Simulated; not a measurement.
# Zn_i (6-fold void) in ZnS (F-43m), charge 0

One charge state (0) of a self-interstitial in ZnS (F-43m), run in a cell of 54 host atoms with 1 Zn put in.

Calculated with an electronic-structure code; plane-wave PAW DFT, r2SCAN and PBEsol; relaxation and single points of a defect supercell.

Most raw output is cut from this account.

## Step 1: The structure

The cell holds 55 atoms: 28 Zn and 27 S. Cell: a = 11.435 Å, b = 11.435 Å, c = 11.435 Å, α = 60.0°, β = 60.0°, γ = 60.0°. It derives from ZnS (space group F-43m). Nearest the centre at fractional (0.125, 0.292, 0.792): Zn55 at 0.00 Å, Zn7 at 2.23 Å, S6 at 2.23 Å, Zn29 at 2.23 Å, S42 at 2.23 Å, S4 at 2.23 Å, Zn11 at 2.23 Å, S48 at 3.50 Å.

Known beforehand: the electronic dielectric constant, 6.09, and the static one, 9.21, computed on the host (DFPT, PBEsol, on the r2SCAN cell), and a cell off the functional's own equilibrium shifts the ionic part.

The cell's shortest repeat is 11.4 Å.

## Step 2: Relaxation, r2SCAN

Random displacements of about 0.05 Å break the site symmetry at the start, so that the relaxation can reach a distorted minimum if there is one. Forces are taken at one point at (¼, ¼, ¼).

Contents of q0.relax/input.yaml:

```yaml
crystal:
  lattice:
    - [0.0, 8.08548368, 8.08548368]
    - [8.08548368, 0.0, 8.08548368]
    - [8.08548368, 8.08548368, 0.0]
  atoms:
    - { symbol: Zn, position: [0.0, 0.0, 0.0] }
    - { symbol: S, position: [0.25, 0.25, 0.25] }
    - { symbol: Zn, position: [0.0, 0.0, 0.33333333] }
    - { symbol: S, position: [0.25, 0.25, 0.58333333] }
    - { symbol: Zn, position: [0.0, 0.0, 0.66666667] }
    - { symbol: S, position: [0.25, 0.25, 0.91666667] }
    - { symbol: Zn, position: [0.0, 0.33333333, 0.0] }
    - { symbol: S, position: [0.25, 0.58333333, 0.25] }
    - { symbol: Zn, position: [0.0, 0.33333333, 0.33333333] }
    - { symbol: S, position: [0.25, 0.58333333, 0.58333333] }
    - { symbol: Zn, position: [0.0, 0.33333333, 0.66666667] }
    - { symbol: S, position: [0.25, 0.58333333, 0.91666667] }
    - { symbol: Zn, position: [0.0, 0.66666667, 0.0] }
    - { symbol: S, position: [0.25, 0.91666667, 0.25] }
    - { symbol: Zn, position: [0.0, 0.66666667, 0.33333333] }
    - { symbol: S, position: [0.25, 0.91666667, 0.58333333] }
    - { symbol: Zn, position: [0.0, 0.66666667, 0.66666667] }
    - { symbol: S, position: [0.25, 0.91666667, 0.91666667] }
    - { symbol: Zn, position: [0.33333333, 0.0, 0.0] }
    - { symbol: S, position: [0.58333333, 0.25, 0.25] }
    - { symbol: Zn, position: [0.33333333, 0.0, 0.33333333] }
    - { symbol: S, position: [0.58333333, 0.25, 0.58333333] }
    - { symbol: Zn, position: [0.33333333, 0.0, 0.66666667] }
    - { symbol: S, position: [0.58333333, 0.25, 0.91666667] }
    - { symbol: Zn, position: [0.33333333, 0.33333333, 0.0] }
    - { symbol: S, position: [0.58333333, 0.58333333, 0.25] }
    - { symbol: Zn, position: [0.33333333, 0.33333333, 0.33333333] }
    - { symbol: S, position: [0.58333333, 0.58333333, 0.58333333] }
    - { symbol: Zn, position: [0.33333333, 0.33333333, 0.66666667] }
    - { symbol: S, position: [0.58333333, 0.58333333, 0.91666667] }
    - { symbol: Zn, position: [0.33333333, 0.66666667, 0.0] }
    - { symbol: S, position: [0.58333333, 0.91666667, 0.25] }
    - { symbol: Zn, position: [0.33333333, 0.66666667, 0.33333333] }
    - { symbol: S, position: [0.58333333, 0.91666667, 0.58333333] }
    - { symbol: Zn, position: [0.33333333, 0.66666667, 0.66666667] }
    - { symbol: S, position: [0.58333333, 0.91666667, 0.91666667] }
    - { symbol: Zn, position: [0.66666667, 0.0, 0.0] }
    - { symbol: S, position: [0.91666667, 0.25, 0.25] }
    - { symbol: Zn, position: [0.66666667, 0.0, 0.33333333] }
    - { symbol: S, position: [0.91666667, 0.25, 0.58333333] }
    - { symbol: Zn, position: [0.66666667, 0.0, 0.66666667] }
    - { symbol: S, position: [0.91666667, 0.25, 0.91666667] }
    - { symbol: Zn, position: [0.66666667, 0.33333333, 0.0] }
    - { symbol: S, position: [0.91666667, 0.58333333, 0.25] }
    - { symbol: Zn, position: [0.66666667, 0.33333333, 0.33333333] }
    - { symbol: S, position: [0.91666667, 0.58333333, 0.58333333] }
    - { symbol: Zn, position: [0.66666667, 0.33333333, 0.66666667] }
    - { symbol: S, position: [0.91666667, 0.58333333, 0.91666667] }
    - { symbol: Zn, position: [0.66666667, 0.66666667, 0.0] }
    - { symbol: S, position: [0.91666667, 0.91666667, 0.25] }
    - { symbol: Zn, position: [0.66666667, 0.66666667, 0.33333333] }
    - { symbol: S, position: [0.91666667, 0.91666667, 0.58333333] }
    - { symbol: Zn, position: [0.66666667, 0.66666667, 0.66666667] }
    - { symbol: S, position: [0.91666667, 0.91666667, 0.91666667] }
    - { symbol: Zn, position: [0.125, 0.291667, 0.791667] }
  host:
    repeats: [3, 3, 3]
    atoms:
      - { symbol: Zn, position: [0.0, 0.0, 0.0] }
      - { symbol: S, position: [0.75, 0.75, 0.75] }
basis:
  ecutwfc: 500
  xc_grid: 2
hamiltonian:
  xc: r2scan
  pseudopotentials: { kind: paw, paw: { folder: soft_1 } }
kpoints:
  mp_grid: { grid: [1, 1, 1], shift: [0.25, 0.25, 0.25] }
scf:
  occupations: { method: fixed }
  max_iter: 100
output:
  forces: true
  charged_corrections:
    epsilon: 6.09
    static_epsilon: 9.21
    defect_position: [0.125, 0.291667, 0.791667]
relax:
  f_tol: 0.02
  max_steps: 80
  random_displacement: { amplitude: 0.05, seed: 1255 }
checkpoint:
  write: "../q0.relax.run"
  compress: false
  write_wavefunctions: true
  write_every: 100000
```

On the command line:

```bash
dft run input.yaml --threads 8 --pin off --max-ram 15073MiB --backend cpu --events-out ev --progress --plain --runs-dir out
```

The job ended after 2.7 min (8 threads of Arm Neoverse V2, shared host; peak memory 3 GiB; 20 min of CPU time).

Step by step:

```
step  energy less that of the first step (eV)  largest force component (eV/Å)
   1                                   0.0000                          2.7893
   2                                  -1.3890                          1.5385
   3                                  -2.1411                          0.4517
   4                                  -2.3055                          0.3017
   5                                  -2.4200                          0.1433
   6                                  -2.4597                          0.1577
   7                                  -2.4731                          0.0858
   8                                  -2.4842                          0.0832
   9                                  -2.4922                          0.0266
  10                                  -2.4945                          0.0160
  11                                  -2.4950                          0.0086
```

The atoms that moved most (Å, from the sites as typed, ahead of the random displacement, the mean shift of all atoms taken out):

```
atom      dx      dy      dz  length
Zn55   0.733  -0.548   0.752   1.184
Zn29  -0.171   0.084   0.075   0.205
 Zn7   0.066   0.067  -0.162   0.187
 S42   0.027   0.042  -0.149   0.158
  S4  -0.143   0.046   0.027   0.153
 S46   0.020  -0.133   0.016   0.136
Zn17   0.043  -0.123   0.033   0.134
 S22  -0.045   0.087   0.058   0.114
```

The largest force component ends at 0.0086 eV/Å, within the tolerance of 0.02 eV/Å. The energy fell by 2.50 eV, counted from the randomly displaced start.

Neighbours of Zn55 at the end:

```
atom  distance (Å)
Zn11         2.427
Zn29         2.450
Zn17         2.453
 Zn7         2.453
  S6         2.650
 S10         2.683
 S48         2.708
  S4         2.899
 S42         2.924
 S46         2.955
```

## Step 3: Single point

The relaxed structure is kept and the sampling changed to a 2×2×2 shifted mesh. This run also reports how far each state near the gap is spread.

The sampling is now a 2×2×2 shifted mesh.

Contents of q0.point/input.yaml:

```yaml
crystal:
  checkpoint: "../q0.relax.run"
  host: checkpoint
basis:
  ecutwfc: 500
  xc_grid: 2
hamiltonian:
  xc: r2scan
  pseudopotentials: { kind: paw, paw: { folder: soft_1 } }
kpoints:
  mp_grid: { grid: [2, 2, 2], shift: [0.5, 0.5, 0.5] }
scf:
  occupations: { method: fermi_dirac, width: 0.01 }
  max_iter: 100
output:
  forces: true
  eigenvalues: true
  charged_corrections:
    epsilon: 6.09
    static_epsilon: 9.21
    defect_position: [0.125, 0.291667, 0.791667]
  eigenstates: { localisation: true }
  populations: true
  band_densities: [{ bands: [v1, v1] }, { bands: [c1, c1] }]
  write_density: true
  write_potential: true
  volumetric_format: npy
checkpoint:
  read: "../q0.relax.run"
  write: "../q0.point.run"
  compress: false
  write_wavefunctions: false
  write_every: 100000
```

Run time: 90 s. Hardware: 8 threads; peak memory 7.4 GiB; 12 min of CPU time.

Under r2SCAN at a 2×2×2 shifted mesh the largest force component on this structure is 0.17 eV/Å, so it isn't at rest in these settings.

From eigenstates.tsv, first k-point; energies on the run's zero. The participation number counts the atoms that a state is spread over, of 55; bands count from 0.

```
spin  band  energy (eV)  occupation  participation  largest share on  share
both   243        5.185        2.00           46.6               S30   0.03
both   244        5.301        2.00           41.7               S46   0.04
both   245        5.305        2.00           41.4                S4   0.04
both   246        5.710        2.00           41.1               S34   0.04
both   247        5.712        2.00           41.2               S20   0.04
both   248        7.774        2.00            8.9              Zn55   0.29
both   249        9.041        0.00           51.8              Zn55   0.03
both   250        9.383        0.00           33.7              Zn11   0.08
both   251        9.687        0.00           22.2              Zn29   0.12
both   252        9.690        0.00           22.3               Zn7   0.10
both   253        9.762        0.00           46.1              Zn47   0.04
```

Under r2SCAN at the first k-point of a 2×2×2 shifted mesh, the highest filled state is spread over 9 of 55 atoms, and the lowest empty one, 1.27 eV above it, is spread over 52 of 55 atoms.

Löwdin populations of the atoms near the centre, and their excess over far atoms of the same element, which can also hold differences between inequivalent host sites (the log counts sites from 0):

```
atom  distance from the centre (Å)  electrons  excess
Zn55                          1.19     11.603   0.930
Zn11                          2.18     10.727   0.054
  S6                          2.29      7.149   0.018
  S4                          2.35      7.136   0.005
 S42                          2.37      7.135   0.004
 Zn7                          2.38     10.707   0.034
Zn29                          2.38     10.707   0.034
 S18                          3.53      7.134   0.002
```

Smooth density of the highest filled band in the ac plane at fractional y = 0.292, through the centre, with atoms of S and Zn within 0.45 Å of it.

Ten steps, logarithmic in the rise over the least value, from '0' (0.000 Å⁻³) to '9' (0.061 Å⁻³), each cell a mean:
```
23125764344322112321123344247751
24434798533332123333222333268984
26764589862222123322322221168996
26888547885201112221222110147885
36899863455310011110011110013553
46899886311100000110001100001112
65677776522210000000000000000003
76444333224763100000011000011025
53313677631466311110000000012114
10014799974102211211000000012221
00013689875200000111110001111122
10001245543100000111011000111011
00000001233221100000000000011100
00001112344432111000000000000000
10011112333333211110010000000000
10011222223532222210001000111000
00000133211222123321000000011000
00001112321111023421111000011110
00011233332100012333321100011211
00001123332100001233432110001111
00000112211100000112222111000111
20000112211000000001122221000145
62011012322210000001233332100037
74123312334421011111244343123215
```
Columns run along a (11.4 Å), rows up along c (11.4 Å). Atoms in or near the plane, at fractional coordinates: S at (0.25, 0.25), Zn at (0.99, 0.02), Zn at (0.00, 0.34), Zn at (0.00, 0.67), S at (0.58, 0.25), S at (0.59, 0.58), S at (0.58, 0.92), Zn at (0.33, 0.00), Zn at (0.34, 0.33), Zn at (0.35, 0.66), S at (0.92, 0.26), S at (0.92, 0.59), Zn at (0.66, 0.00), Zn at (0.67, 0.33) and more.

Smooth density of the lowest empty band in the ac plane at fractional y = 0.292, through the centre, with atoms of S and Zn within 0.45 Å of it.

Ten steps, logarithmic in the rise over the least value, from '0' (0.03 × 1e-2 Å⁻³) to '9' (1.36 × 1e-2 Å⁻³), each cell a mean:
```
89984688656665436764455554699757
89985699865676536777546665689985
68987589997666535777744565578996
46887667887555432566543445456765
56788876544455442111123344444333
78888889988876543344445544445667
77877789999888642345545653225676
66775456898988741124544554333466
77763477667877634664455554577656
57763589975777636887546664588875
34554479997567645898734554268887
31344467888645542588743455315787
32344455555444443124544555543344
55444456665444333334556655555555
55543345665555322345555665445665
44542344565655300024445565433455
54430466545554314542244554677544
35530577762455325666324543688874
12431367775144314676512441379886
12333246665223321455510233235664
55444444433233333222212234444444
77755556655554433444444433456777
88875556765565422345545543446777
98874566666655423224565554665577
```
Columns run along a (11.4 Å), rows up along c (11.4 Å). Atoms in or near the plane, at fractional coordinates: S at (0.25, 0.25), Zn at (0.99, 0.02), Zn at (0.00, 0.34), Zn at (0.00, 0.67), S at (0.58, 0.25), S at (0.59, 0.58), S at (0.58, 0.92), Zn at (0.33, 0.00), Zn at (0.34, 0.33), Zn at (0.35, 0.66), S at (0.92, 0.26), S at (0.92, 0.59), Zn at (0.66, 0.00), Zn at (0.67, 0.33) and more.

Valence density in the ac plane at fractional y = 0.292, through the centre, with atoms of S and Zn within 0.45 Å of it. It is the smooth field of the valence electrons, not physical close to the nuclei.

Ten steps, logarithmic in the rise over the least value, from '_' (0 e/Å³) to '@' (13 e/Å³), each cell a mean:
```
++++--::----====----==****==----======----++**++----========----
::::::::::==========--::--::::--========--::::::::--==========--
::......::--========--::......::==========--........--========--
::........::--======--::..____..::--======--..______..::--====--
::............::------::..________..::----::..__________..::--::
--::............::::--::..__________..::----::..________....----
##++::..........::--++**==::..____....--++##**--..........::--**
%%##==::::::::::::--##@@@@++::::::::::::==%%%%**--::::::::::--++
++**==--::----------==%%%%**----======----==**++------======----
::::::::::--========----====----==========--::::::::--========--
::........--========--::......::--========--::......::==========
::..______..--========::..______::--======--::..____..::--======
::..________..::------::..________..::------::..________..::----
--::..________..::----::..__________..::----::..________..::----
##++::....__....::==****--::..........--++**++--..........::--**
%%%%++::::::::::::==##@@##--::::::::::--++%%%%++--::::--::::--**
++**==----======----==##**==----======----++**++----========----
::::::::--==========--------::--==========--::::::::--========--
::......::--========--::......::--========--........::==========
::..______..--======--::..______::--======--..______..::--====--
::..________..::------::..________..::----::..________..::------
--::..________..::----::..__________..------::..________..::==++
%%++::....__....::==##**==::........::--**##++--..........--++%%
@@##==::::::::::::==##@@##--::::::::::--**@@%%++--::::::::::==##
```
Columns run along a (11.4 Å), rows up along c (11.4 Å). Atoms in or near the plane, at fractional coordinates: S at (0.25, 0.25), Zn at (0.99, 0.02), Zn at (0.00, 0.34), Zn at (0.00, 0.67), S at (0.58, 0.25), S at (0.59, 0.58), S at (0.58, 0.92), Zn at (0.33, 0.00), Zn at (0.34, 0.33), Zn at (0.35, 0.66), S at (0.92, 0.26), S at (0.92, 0.59), Zn at (0.66, 0.00), Zn at (0.67, 0.33) and more.

## Step 4: Levels and charges at this geometry, PBEsol

PBEsol on the same structure is run to see how far the result rests on the functional, though not on the errors that semilocal functionals share. This run also reports how far each state near the gap is spread.

q0.pbesol/input.yaml, as its differences from q0.point/input.yaml of step 3:

```diff
@@ -4,7 +4,7 @@
 basis:
-  ecutwfc: 500
+  ecutwfc: 420
   xc_grid: 2
 hamiltonian:
-  xc: r2scan
-  pseudopotentials: { kind: paw, paw: { folder: soft_1 } }
+  xc: pbesol
+  pseudopotentials: { kind: paw, paw: { folder: soft_1 }, xc_functional: pbe }
 kpoints:
@@ -28,4 +28,3 @@
 checkpoint:
-  read: "../q0.relax.run"
-  write: "../q0.point.run"
+  write: "../q0.pbesol.run"
   compress: false
```

It took 59 s on 8 threads; peak memory 5.5 GiB.

Under PBEsol at a 2×2×2 shifted mesh the largest force component on this structure is 0.11 eV/Å, so it isn't at rest in these settings.

Under PBEsol at the first k-point of a 2×2×2 shifted mesh, the highest filled state is spread over 11 of 55 atoms, and the lowest empty one, 1.01 eV above it, is spread over 51 of 55 atoms.

Smooth density of the highest filled band in the ac plane at fractional y = 0.292, through the centre, with atoms of S and Zn within 0.45 Å of it.

Values in units of 1e-2 Å⁻³, 13 rows by 16 columns, each cell a mean:
```
0.2 0.2 1.2 2.2 0.4 0.3 0.2 0.1 0.2 0.2 0.1 0.2 0.3 0.4 2.6 0.9
0.6 1.8 0.8 3.5 2.8 0.2 0.1 0.1 0.3 0.2 0.2 0.1 0.1 0.4 4.2 2.6
0.8 3.4 3.4 0.9 0.7 0.3 0.0 0.0 0.1 0.0 0.0 0.1 0.0 0.0 0.4 0.4
0.9 1.6 2.1 1.3 0.3 0.2 0.0 0.0 0.0 0.0 0.0 0.0 0.0 0.0 0.0 0.2
0.7 0.2 0.5 1.6 0.6 0.5 1.0 0.1 0.0 0.0 0.0 0.0 0.0 0.0 0.1 0.3
0.0 0.0 0.9 4.4 3.1 0.4 0.0 0.0 0.0 0.1 0.0 0.0 0.0 0.0 0.1 0.1
0.0 0.0 0.0 0.3 0.3 0.2 0.0 0.0 0.0 0.0 0.0 0.0 0.0 0.0 0.0 0.0
0.0 0.0 0.0 0.1 0.3 0.4 0.2 0.1 0.0 0.0 0.0 0.0 0.0 0.0 0.0 0.0
0.0 0.0 0.1 0.2 0.1 0.3 0.2 0.1 0.2 0.1 0.0 0.0 0.0 0.0 0.0 0.0
0.0 0.0 0.1 0.2 0.2 0.0 0.0 0.1 0.3 0.1 0.1 0.0 0.0 0.0 0.1 0.0
0.0 0.0 0.1 0.2 0.2 0.1 0.0 0.0 0.1 0.3 0.3 0.1 0.0 0.0 0.0 0.0
0.1 0.0 0.0 0.1 0.1 0.0 0.0 0.0 0.0 0.0 0.1 0.2 0.1 0.0 0.0 0.4
0.9 0.0 0.1 0.1 0.3 0.3 0.1 0.0 0.0 0.0 0.2 0.3 0.3 0.1 0.1 0.6
```
Columns run along a (11.4 Å), rows up along c (11.4 Å). Atoms in or near the plane, at fractional coordinates: S at (0.25, 0.25), Zn at (0.99, 0.02), Zn at (0.00, 0.34), Zn at (0.00, 0.67), S at (0.58, 0.25), S at (0.59, 0.58), S at (0.58, 0.92), Zn at (0.33, 0.00), Zn at (0.34, 0.33), Zn at (0.35, 0.66), S at (0.92, 0.26), S at (0.92, 0.59), Zn at (0.66, 0.00), Zn at (0.67, 0.33) and more.

## Step 5: What came out

```yaml
charge: 0
total_moment: none, the run has no spin polarisation
energy_gained_in_the_first_finished_relaxation_of_this_state_as_set_up: 2.50 eV, from the start as set up
largest_displacement_from_the_places_given_at_the_start_r2scan: 1.18 Å
neighbours_of_zn55_r2scan: Zn 2.43, Zn 2.45, Zn 2.45, Zn 2.45, S 2.65, S 2.68, S 2.71 Å
highest_filled_state_at_the_first_k_point_r2scan_2x2x2_shifted_mesh: spread over 9 of 55 atoms
lowest_empty_state_at_the_first_k_point_r2scan_2x2x2_shifted_mesh: 1.27 eV above it, spread over 52 of 55 atoms
highest_filled_state_at_the_first_k_point_pbesol_2x2x2_shifted_mesh: spread over 11 of 55 atoms
lowest_empty_state_at_the_first_k_point_pbesol_2x2x2_shifted_mesh: 1.01 eV above it, spread over 51 of 55 atoms
```

In words: At charge 0 the cell relaxes by 2.50 eV from its start (a figure that depends in part on that start) in its first finished relaxation; after the last one (r2SCAN) atoms stand up to 1.18 Å from the places given at the start; at the first k-point (r2SCAN, 2×2×2 shifted mesh) the highest filled state is spread over 9 of 55 atoms and the lowest empty one lies 1.27 eV above it. place-levels (r2SCAN) holds charge 0 at 0 μB, and puts (+1/0) at 2.11 eV (no change of the lowest state) and (0/−1) at 2.70 eV (with band filling) above the valence top, with a gap of 2.70 eV. The energy fell by 2.495 eV from the randomly displaced start; against the sites as typed, Zn55 ends farthest off, by 1.18 Å, once the mean shift is taken out. Zn55 ends 1.19 Å from where it was put, so the defect's name tells the start alone. Under r2SCAN at a 2×2×2 shifted mesh the largest force component on this structure is 0.17 eV/Å, so it isn't at rest in these settings. Keep in mind (r2SCAN results): r2SCAN makes the gap too small and tends to spread out bound carriers; force components of up to 0.17 eV/Å remain in a run at the final settings.

[Logs are printed without paths, hosts, clocks, repeated set-up lines and the standing remarks that a program may print on its own settings, such as how far it seeks lower states.]

[Hosts, paths, dates, database ids (printed as entryN), source tags and the programs' standing remarks are cut or masked in the printed files.]

[A defect's name tells the site on which it was built; relaxed atoms can leave that site.]

[For some hosts the program warned that the k-mesh of the response run may be too coarse for force constants and the static dielectric constant; such warnings are not shown here.]
